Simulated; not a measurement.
## Collinear magnetic orders of CuWO4

Does CuWO4 prefer parallel or opposed moments?

Program: an electronic-structure code. Level of theory: PBE with U = 6 eV on Cu d; plane-wave spin-polarised DFT, collinear, default PAW files, self-consistent single point. Results are calculated unless marked as measured.

### 1. Starting point

The cell holds 12 atoms: 2 Cu, 2 W and 8 O. Cell: a = 4.696 Å, b = 4.874 Å, c = 5.829 Å, α = 88.4°, β = 82.8°, γ = 87.6°.

### 2. Run 1 (ferro ++)

A self-consistent run from these starting moments shows which magnetic state they lead to.

All moments start parallel, the simplest order.

input.yaml

```yaml
crystal:
  lattice:
    - [4.6964, 0.0, 0.0]
    - [0.2074845662, 4.8691813598, 0.0]
    - [0.7315390857, 0.1347758051, 5.7810405412]
  atoms:
    - { symbol: Cu, position: [0.4962, 0.7638, 0.6621], spin: 1.0 }
    - { symbol: Cu, position: [0.5038, 0.2362, 0.3379], spin: 1.0 }
    - { symbol: W, position: [0.0166, 0.733, 0.1745] }
    - { symbol: W, position: [0.9834, 0.267, 0.8255] }
    - { symbol: O, position: [0.2481, 0.5829, 0.3556] }
    - { symbol: O, position: [0.7519, 0.4171, 0.6444] }
    - { symbol: O, position: [0.2243, 0.5676, 0.8769] }
    - { symbol: O, position: [0.7757, 0.4324, 0.1231] }
    - { symbol: O, position: [0.7293, 0.9044, 0.3859] }
    - { symbol: O, position: [0.2707, 0.0956, 0.6141] }
    - { symbol: O, position: [0.7845, 0.9488, 0.9036] }
    - { symbol: O, position: [0.2155, 0.0512, 0.0964] }
magnetization:
  spin_polarized: true
kpoints:
  mp_grid: { grid: [6, 6, 6] }
hamiltonian:
  xc: pbe
  hubbard: { sites: [{ species: Cu, l: d, u_eff: 6.0 }] }
scf:
  occupations: { method: fermi_dirac, width: 0.02 }
checkpoint:
  write: ground.run
  compress: false
  write_wavefunctions: false
  write_every: 100000
```

Started as:

```console
dft run input.yaml --threads 4 --pin off --max-ram 15360MiB --backend cpu --events-out ev --progress --plain --runs-dir out
```

Numbers of over 12 decimals in the logs are rounded to 6 here.

What it wrote:

```text
Cu: projections on atomic orbitals take those of the free atom [Ne] 3s2 3p6 3d10 4s1, of charge +0.00 (hamiltonian.pseudopotentials.projection_atoms); the dataset's partial waves leave at most 2.0e-6 of an orbital's norm unspanned inside its sphere
W: projections on atomic orbitals take those of the free atom [Kr 4d10 4f14] 5s2 5p6 5d4 6s2, of charge +0.00 (hamiltonian.pseudopotentials.projection_atoms); the dataset's partial waves leave at most 6.5e-5 of an orbital's norm unspanned inside its sphere
O: projections on atomic orbitals take those of the free atom [He] 2s2 2p4, of charge +0.00 (hamiltonian.pseudopotentials.projection_atoms); the dataset's partial waves leave at most 1.9e-8 of an orbital's norm unspanned inside its sphere
Engine: dft, aarch64-unknown-linux-gnu
Pseudopotentials: kind: paw
Pseudopotential: Cu, paw, valence charge 19, recommended cutoff 420 eV (normal), Cu.paw
Pseudopotential: W, paw, valence charge 14, recommended cutoff 420 eV (normal), W.paw
Pseudopotential: O, paw, valence charge 6, recommended cutoff 420 eV (normal), O.paw
Functional definition: PBE
  parameter kappa = 0.804
  parameter beta = 0.066725
  exchange = pbe_x(kappa = kappa, mu = beta*pi^2/3)
  correlation = pbe_c(beta = beta)
Crystal: 12 atoms, lattice volume = 132.199 Å³
Basis set: ecut = 420 eV, 2573 PW (Γ)
Bands: 70, of which v1, the nominal top of the filled ones, is band 57 counted from 1 (56 counted from 0)
Symmetry: 2 space group operations
Space group: P-1 (ITA 2), of the structure as read, at distance tolerance 5.1e-5 Å
Magnetic group: BNS 2.4 (UNI 4), of the structure as read, at distance tolerance 5.1e-5 Å
k-points: 112 of 216
Non-local potential: Cu, projectors of the file, l = 0: 3, l = 1: 2, l = 2: 3, l = 3: 1
Non-local potential: W, projectors of the file, l = 0: 3, l = 1: 2, l = 2: 2, l = 3: 1
Non-local potential: O, projectors of the file, l = 0: 2, l = 1: 2, l = 2: 1
PAW form: soft (Blöchl's): semilocal exchange-correlation on the pseudo side does not see the compensation charge
PAW one-centre angular grid: Cu, 590 points (default); XC on 64 Gauss nodes
PAW one-centre angular grid: W, 590 points (default); XC on 64 Gauss nodes
PAW one-centre angular grid: O, 110 points (default); XC on 64 Gauss nodes
Initial density: superposition of atomic densities (chi_scale 0.1, normalization cell, long waves kept (reshape's long-wave potential 0.13 eV rms))
Starting moments: Σ|m| = 2 μB on 2 of 12 sites
Initial wavefunctions: pseudopotential atomic-orbital guess
Functional: x = pbe(κ = 0.804, μ = 0.219515), c = pbe(β = 0.066725)
SCF iter   1: F=—  HF=-38562.824049 eV  |F-HF|=—  |Δ(HF+E_count)|=         —  Δρ=1.33e-1 (↑5.52e-2 ↓1.33e-1)  dr2=4.81e1  dr2_m=4.09e0  M=0.169 μB ∫|m|=0.247 μB  β_m=0.30  ethr=3.10e-3  ⟨swp⟩=6.0  Hψ=53169  notcnv=0  defer=9
preconditioner: auto → Kerker (q_TF=auto, 2.662 Å⁻¹)  [metal: Δε(μ)=0.004 eV  Ē_g=13.324 eV  σ=0.020 eV  W_gap=0.04  n_scr=36 (ndim 8)  ℏωp=29.2 eV  f_vac=0.009  D(μ)=4.30/eV (n_scr^D=30)]
spin=Collinear: Kerker preconditioning applied to the charge; magnetization (m = ρ↑ − ρ↓) channel mixes plain (no charge-response kernel on spin).
SCF iter   2: F=—  HF=-38556.736796 eV  |F-HF|=—  |Δ(HF+E_count)|=    6.09e0  Δρ=5.54e-2 (↑4.31e-2 ↓5.54e-2)  dr2=1.04e1  dr2_m=1.31e0  M=0.574 μB ∫|m|=0.609 μB  β_m=0.30  ethr=3.10e-3  ⟨swp⟩=3.0  Hψ=33690  notcnv=0  defer=1318
SCF iter   3: F=—  HF=-38555.254945 eV  |F-HF|=—  |Δ(HF+E_count)|=    1.48e0  Δρ=3.32e-2 (↑2.52e-2 ↓3.32e-2)  dr2=3.13e0  dr2_m=5.66e-1  M=0.690 μB ∫|m|=0.722 μB  β_m=0.30  ethr=3.10e-3  ⟨swp⟩=2.2  Hψ=25609  notcnv=0  defer=1333
SCF iter   4: F=—  HF=-38555.013144 eV  |F-HF|=—  |Δ(HF+E_count)|=   2.42e-1  Δρ=1.84e-2 (↑1.84e-2 ↓1.63e-2)  dr2=7.00e-1  dr2_m=1.13e-1  M=1.035 μB ∫|m|=1.066 μB  β_m=0.30  ethr=2.74e-3  ⟨swp⟩=2.5  Hψ=22520  notcnv=0  defer=1334
SCF iter   5: F=—  HF=-38555.308829 eV  |F-HF|=—  |Δ(HF+E_count)|=   2.96e-1  Δρ=1.49e-2 (↑9.45e-3 ↓1.49e-2)  dr2=2.53e-1  dr2_m=1.12e-1  M=1.554 μB ∫|m|=1.588 μB  β_m=1.00  ethr=6.14e-4  ⟨swp⟩=2.0  Hψ=32080  notcnv=0  defer=1342
SCF iter   6: F=—  HF=-38555.642709 eV  |F-HF|=—  |Δ(HF+E_count)|=   3.34e-1  Δρ=2.18e-2 (↑6.18e-3 ↓2.18e-2)  dr2=4.81e-1  dr2_m=1.75e-1  M=1.996 μB ∫|m|=2.060 μB  β_m=1.00  ethr=2.22e-4  ⟨swp⟩=2.0  Hψ=24124  notcnv=0  defer=1342
SCF iter   7: F=—  HF=-38555.823886 eV  |F-HF|=—  |Δ(HF+E_count)|=   1.81e-1  Δρ=8.90e-3 (↑4.37e-3 ↓8.90e-3)  dr2=2.37e-1  dr2_m=7.89e-3  M=2.000 μB ∫|m|=2.086 μB  β_m=1.00  ethr=2.22e-4  ⟨swp⟩=2.3  Hψ=22768  notcnv=0  defer=1342
SCF iter   8: F=—  HF=-38556.004782 eV  |F-HF|=—  |Δ(HF+E_count)|=   1.81e-1  Δρ=4.97e-3 (↑2.74e-3 ↓4.97e-3)  dr2=8.36e-2  dr2_m=2.08e-3  M=2.000 μB ∫|m|=2.093 μB  β_m=0.30  ethr=2.08e-4  ⟨swp⟩=2.1  Hψ=21650  notcnv=0  defer=1342
Mixer restart at iter 8: flushing history
spin-set hold released at iteration 8 (site moments contracting): the magnetisation degrees of freedom join the quasi-Newton model from the next iteration; the mixer history was flushed
SCF iter   9: F=—  HF=-38556.146286 eV  |F-HF|=—  |Δ(HF+E_count)|=   1.42e-1  Δρ=6.06e-3 (↑1.92e-3 ↓6.06e-3)  dr2=8.27e-2  dr2_m=8.34e-3  M=2.000 μB ∫|m|=2.098 μB  β_m=0.43  ethr=7.33e-5  ⟨swp⟩=2.2  Hψ=19747  notcnv=0  defer=1342
[...]
SCF iter  16: F=—  HF=-38556.349875 eV  |F-HF|=—  |Δ(HF+E_count)|=   2.57e-6  Δρ=5.90e-5 (↑3.57e-5 ↓5.90e-5)  dr2=1.37e-5  dr2_m=3.38e-7  M=2.000 μB ∫|m|=2.099 μB  β_m=0.85  ethr=9.29e-8  ⟨swp⟩=2.0  Hψ=21614  notcnv=0  defer=1342
SCF iter  17: F=—  HF=-38556.349876 eV  |F-HF|=—  |Δ(HF+E_count)|=   7.27e-7  Δρ=2.22e-5 (↑2.02e-5 ↓2.22e-5)  dr2=2.31e-6  dr2_m=3.06e-8  M=2.000 μB ∫|m|=2.099 μB  β_m=0.79  ethr=1.20e-8  ⟨swp⟩=2.0  Hψ=21889  notcnv=0  defer=1342
SCF iter  18: F=—  HF=-38556.349876 eV  |F-HF|=—  |Δ(HF+E_count)|=   9.04e-8  Δρ=8.84e-6 (↑5.77e-6 ↓8.84e-6)  dr2=4.93e-7  dr2_m=9.00e-9  M=2.000 μB ∫|m|=2.099 μB  β_m=0.89  ethr=2.02e-9  ⟨swp⟩=2.0  Hψ=23520  notcnv=0  defer=1342
SCF iter  19: F=—  HF=-38556.349876 eV  |F-HF|=—  |Δ(HF+E_count)|=   1.71e-7  Δρ=7.62e-6 (↑6.01e-6 ↓7.62e-6)  dr2=2.31e-7  dr2_m=5.21e-9  M=2.000 μB ∫|m|=2.099 μB  β_m=0.85  ethr=4.32e-10  ⟨swp⟩=2.0  Hψ=22222  notcnv=0  defer=1342
SCF iter  20: F=-38556.349876 eV  HF=-38556.349876 eV  |F-HF|=4.07e-8  |Δ(HF+E_count)|=  2.33e-10  Δρ=5.96e-6 (↑2.99e-6 ↓5.96e-6)  dr2=7.57e-8  dr2_m=7.09e-9  M=2.000 μB ∫|m|=2.099 μB  ethr=8.77e-11  ⟨swp⟩=1.0  Hψ=39215  notcnv=0
SCF 1 converged in 20 iterations: F = -38556.349876 eV  dr2 = 7.57e-8
  greatest PAW one-centre occupation: 1.000 electrons in one spin orbital (limit 2), on the Cu atom at site 1 (counted from 0), in its partial waves of l = 0
Symmetry: 1 space group operations
k-points: 112 of 216 (time reversal used)
Initial density: read from a saved state, or passed on in memory by an earlier SCF of this step, an earlier step, the calling program or the single point that the run made first
Starting moments: Σ|m| = 2 μB on 2 of 12 sites; this step starts from the density that it was given
Initial wavefunctions: those read from a saved state, or passed on in memory by an earlier step or the calling program
iter 1 solved again at ethr=6.66e-11 eV; its pass at ethr=8.77e-7 eV (dr2=7.59e-8 eV) is discarded
SCF iter   1: F=—  HF=-38556.349876 eV  |F-HF|=—  |Δ(HF+E_count)|=         —  Δρ=5.96e-6 (↑3.00e-6 ↓5.96e-6)  dr2=7.60e-8  dr2_m=7.09e-9  M=2.000 μB ∫|m|=2.099 μB  ethr=6.66e-11  ⟨swp⟩=1.0  Hψ=66478  notcnv=0
preconditioner: auto → Resta (q_TF=auto, 2.662 Å⁻¹)  ε∞=7.1  [insulator: Δε(μ)=1.268 eV  Ē_g=11.880 eV  σ=0.020 eV  W_gap=1.00  n_scr=36 (ndim 8)  ℏωp=29.2 eV  f_vac=0.048  D(μ)=0.00/eV (n_scr^D=0)  ε∞_Penn≈7.1]
spin=Collinear: Resta preconditioning applied to the charge; magnetization (m = ρ↑ − ρ↓) channel mixes plain (no charge-response kernel on spin).
SCF iter   2: F=—  HF=-38556.340315 eV  |F-HF|=—  |Δ(HF+E_count)|=   9.56e-3  Δρ=4.85e-3 (↑2.44e-3 ↓4.85e-3)  dr2=5.81e-2  dr2_m=2.91e-3  M=2.000 μB ∫|m|=2.092 μB  ethr=8.77e-7  ⟨swp⟩=1.0  Hψ=64202  notcnv=0
SCF iter   3: F=—  HF=-38556.349621 eV  |F-HF|=—  |Δ(HF+E_count)|=   9.31e-3  Δρ=6.59e-4 (↑2.68e-4 ↓6.59e-4)  dr2=7.34e-4  dr2_m=6.97e-5  M=2.000 μB ∫|m|=2.099 μB  ethr=8.77e-7  ⟨swp⟩=1.0  Hψ=46146  notcnv=0
SCF iter   4: F=—  HF=-38556.349877 eV  |F-HF|=—  |Δ(HF+E_count)|=   2.56e-4  Δρ=4.69e-5 (↑3.38e-5 ↓4.69e-5)  dr2=7.97e-6  dr2_m=1.78e-7  M=2.000 μB ∫|m|=2.099 μB  ethr=8.77e-7  ⟨swp⟩=1.0  Hψ=32311  notcnv=0
an SCF along what the orbitals of the run's state read of its open shells (or to have them read: on a GPU, or by another smearing), with 1 of the crystal's symmetry operations given up, reached no lower state that the run goes on to. This is no proof of a minimum
SCF converged after 20 iterations
Magnetization: 2.0000 μB (58.0000 up, 56.0000 down)
Absolute magnetization: 2.0678 μB (∫|ρ↑−ρ↓|, with the PAW one-centre terms)
Spin contamination: 0.0048 ħ² per cell (⟨S²⟩ above its minimum at these occupations)
Per-site moments (μB) at R_I (Å): [(0.706476, 0.795338), (0.706476, 0.795338), (0.00905934, 0.715404), (0.00905934, 0.715404), (0.042921, 0.715404), (0.042921, 0.715404), (0.050457, 0.798482), (0.050457, 0.798482), (0.116793, 0.780691), (0.116793, 0.780691), (0.020793, 0.767423), (0.020793, 0.767423)]
Free energy (F): -38556.349876 eV
Harris-Foulkes:  -38556.349876 eV  (|F-HF|=4.07e-8)
Internal energy: -38556.349876 eV  (E = F + TS)
E sigma→0 (E₀):  -38556.349876 eV
Fermi energy:    10.069083 eV
--- Per-component energies (eV) ---
  E_band       = -1466.696674
  E_kinetic    = 2886.334824
  E_local      = -14984.539248  (includes V_loc(G=0)·N_el)
  E_nonlocal   = 1158.663910
  E_hartree    = 6199.452832
  E_xc         = -1295.852768
  E_vxc        = -1451.689767  (∫ρ·V_xc dr)
  E_hubbard    = 1.640325  (on-site DFT+U / exact-exchange correction)
  E_vhub       = -52.252706  (the Hubbard potential's part of the band-sum identity)
  E_paw        = -21706.783929  (= ΣΔE_a)
  E_vpaw       = -1422.150017  (= ΣTr[D̂ρ^β])
  E_aug_tail   = 0.020073  (compensation charges beyond the density's cutoff)
  E_ewald      = -10815.285895
  E_smearing   = -0.000000  (= −TS)
  E_closure    = 0.000000  (closes the sum)
  Σ components = -38556.349876   (vs F -38556.349876, Δ=0.00e0)
Occupation matrices written to <dir>
```

Wall time 4.2 min (4 threads of Arm Neoverse V1, shared host); peak memory 5.6 GiB; 16 min of CPU time.

Site moment by atom:

| atom | site moment (μB) |
| --- | --- |
| Cu1 | 0.706 |
| Cu2 | 0.706 |
| W3 | 0.009 |
| W4 | 0.009 |
| O5 | 0.043 |
| O6 | 0.043 |
| O7 | 0.050 |
| O8 | 0.050 |
| O9 | 0.117 |
| O10 | 0.117 |
| O11 | 0.021 |
| O12 | 0.021 |

The run ends ferromagnetic, with moments up to 0.706 μB.

### 3. Start 2: antiferro +−

Opposed moments come next; the k mesh has the same density, so that energies compare.

To compare like with like, the orbital state of the lowest run so far is carried over.

Changes to input.yaml since step 2:

```diff
@@ -7,3 +7,3 @@
     - { symbol: Cu, position: [0.4962, 0.7638, 0.6621], spin: 1.0 }
-    - { symbol: Cu, position: [0.5038, 0.2362, 0.3379], spin: 1.0 }
+    - { symbol: Cu, position: [0.5038, 0.2362, 0.3379], spin: -1.0 }
     - { symbol: W, position: [0.0166, 0.733, 0.1745] }
@@ -24,5 +24,38 @@
   xc: pbe
-  hubbard: { sites: [{ species: Cu, l: d, u_eff: 6.0 }] }
+  hubbard:
+    occupation_matrices:
+      a0_more:
+        matrix:
+          - [0.9941, -0.0011, -0.0004, -0.0016, -0.0035]
+          - [-0.0011, 0.9912, -0.004, 0.0, -0.0012]
+          - [-0.0004, -0.004, 0.9931, 0.0008, -0.0002]
+          - [-0.0016, 0.0, 0.0008, 0.9951, -0.0022]
+          - [-0.0035, -0.0012, -0.0002, -0.0022, 0.9914]
+      a0_less:
+        matrix:
+          - [0.8474, -0.139, -0.0788, -0.0846, -0.2159]
+          - [-0.139, 0.8605, -0.0785, -0.0779, -0.2006]
+          - [-0.0788, -0.0785, 0.9505, -0.0434, -0.1136]
+          - [-0.0846, -0.0779, -0.0434, 0.9482, -0.1223]
+          - [-0.2159, -0.2006, -0.1136, -0.1223, 0.6839]
+      a1_more:
+        matrix:
+          - [0.9941, -0.0011, -0.0004, -0.0016, -0.0035]
+          - [-0.0011, 0.9912, -0.004, 0.0, -0.0012]
+          - [-0.0004, -0.004, 0.9931, 0.0008, -0.0002]
+          - [-0.0016, 0.0, 0.0008, 0.9951, -0.0022]
+          - [-0.0035, -0.0012, -0.0002, -0.0022, 0.9914]
+      a1_less:
+        matrix:
+          - [0.8474, -0.139, -0.0788, -0.0846, -0.2159]
+          - [-0.139, 0.8605, -0.0785, -0.0779, -0.2006]
+          - [-0.0788, -0.0785, 0.9505, -0.0434, -0.1136]
+          - [-0.0846, -0.0779, -0.0434, 0.9482, -0.1223]
+          - [-0.2159, -0.2006, -0.1136, -0.1223, 0.6839]
+    sites:
+      - { site: 0, l: d, u_eff: 6.0, starting_ns: [{ spin: up, occupation_matrix: a0_more }, { spin: down, occupation_matrix: a0_less }] }
+      - { site: 1, l: d, u_eff: 6.0, starting_ns: [{ spin: up, occupation_matrix: a1_less }, { spin: down, occupation_matrix: a1_more }] }
 scf:
   occupations: { method: fermi_dirac, width: 0.02 }
+  lower_state_search: "off"
 checkpoint:
```

What it wrote:

```text
[...]
Crystal: 12 atoms, lattice volume = 132.199 Å³
Basis set: ecut = 420 eV, 2573 PW (Γ)
Bands: 70, of which v1, the nominal top of the filled ones, is band 57 counted from 1 (56 counted from 0)
Symmetry: 1 space group operations
[...]
k-points: 112 of 216 (time reversal used)
[...]
Starting moments: Σ|m| = 2 μB on 2 of 12 sites
Starting magnetic order: antiferromagnet; an inversion exchanges its spin sublattices: spin-degenerate at every k-point
[...]
SCF iter   1: F=—  HF=-38561.270524 eV  |F-HF|=—  |Δ(HF+E_count)|=         —  Δρ=7.10e-2 (↑7.10e-2 ↓7.10e-2)  dr2=2.76e1  dr2_m=1.19e0  M=-0.000 μB ∫|m|=1.469 μB  β_m=0.30  ethr=3.10e-3  ⟨swp⟩=6.0  Hψ=51634  notcnv=0  defer=528
[...]
SCF iter  17: F=-38556.362667 eV  HF=-38556.362667 eV  |F-HF|=7.50e-9  |Δ(HF+E_count)|=   7.94e-9  Δρ=3.93e-6 (↑3.93e-6 ↓3.91e-6)  dr2=3.93e-8  dr2_m=7.38e-9  M=0.000 μB ∫|m|=1.869 μB  ethr=8.77e-11  ⟨swp⟩=1.8  Hψ=40158  notcnv=0
SCF 1 converged in 17 iterations: F = -38556.362667 eV  dr2 = 3.93e-8
[...]
SCF converged after 17 iterations
Magnetization: 0.0000 μB (57.0000 up, 57.0000 down)
Absolute magnetization: 1.8471 μB (∫|ρ↑−ρ↓|, with the PAW one-centre terms)
[...]
Per-site moments (μB) at R_I (Å): [(0.698970, 0.795338), (-0.698970, 0.795338), (-0.00426468, 0.715404), (0.00426468, 0.715404), (-0.033380, 0.715404), (0.033380, 0.715404), (0.031908, 0.798482), (-0.031908, 0.798482), (-0.00829932, 0.780691), (0.00829937, 0.780691), (-0.00189813, 0.767423), (0.00189813, 0.767423)]
Free energy (F): -38556.362667 eV
[...]
Internal energy: -38556.362667 eV  (E = F + TS)
E sigma→0 (E₀):  -38556.362667 eV
Fermi energy:    10.149478 eV
[...]
--- Specified on-site occupations, and those of the state reported ---
  electrons in the specified blocks: 18.5108 specified, 18.5200 found
  site 0 (l=d) ↓: largest change of an orbital's occupation 0.0074; electrons 4.2905 specified, 4.2962 found; spectral distance 0.0053
  site 1 (l=d) ↑: largest change of an orbital's occupation 0.0074; electrons 4.2905 specified, 4.2962 found; spectral distance 0.0053
[...]
Occupation matrices written to <dir>
```

The job ended after 1.9 min (4 threads; peak memory 1.8 GiB; 7.4 min of CPU time).

Site moment by atom:

| atom | site moment (μB) |
| --- | --- |
| Cu1 | 0.699 |
| Cu2 | -0.699 |
| W3 | -0.004 |
| W4 | 0.004 |
| O5 | -0.033 |
| O6 | 0.033 |
| O7 | 0.032 |
| O8 | -0.032 |
| O9 | -0.008 |
| O10 | 0.008 |
| O11 | -0.002 |
| O12 | 0.002 |

The run ends antiferromagnetic, with moments up to 0.699 μB, 1.07 meV an atom below the first run in free energy.

[end of part 1 of 3]

[Logs and program files are shortened in this print: banners, set-up blocks, solver, clock and traceback lines can be left out without a mark of their own.]

[Logs are printed without paths, hosts, clocks, repeated set-up lines and the standing remarks that a program may print on its own settings, such as how far it seeks lower states.]

[Hosts, paths, dates, database ids (printed as entryN), source tags and the programs' standing remarks are cut or masked in the printed files.]

[Where a cell is said to come from a database of computed structures, the database is the Materials Project.]
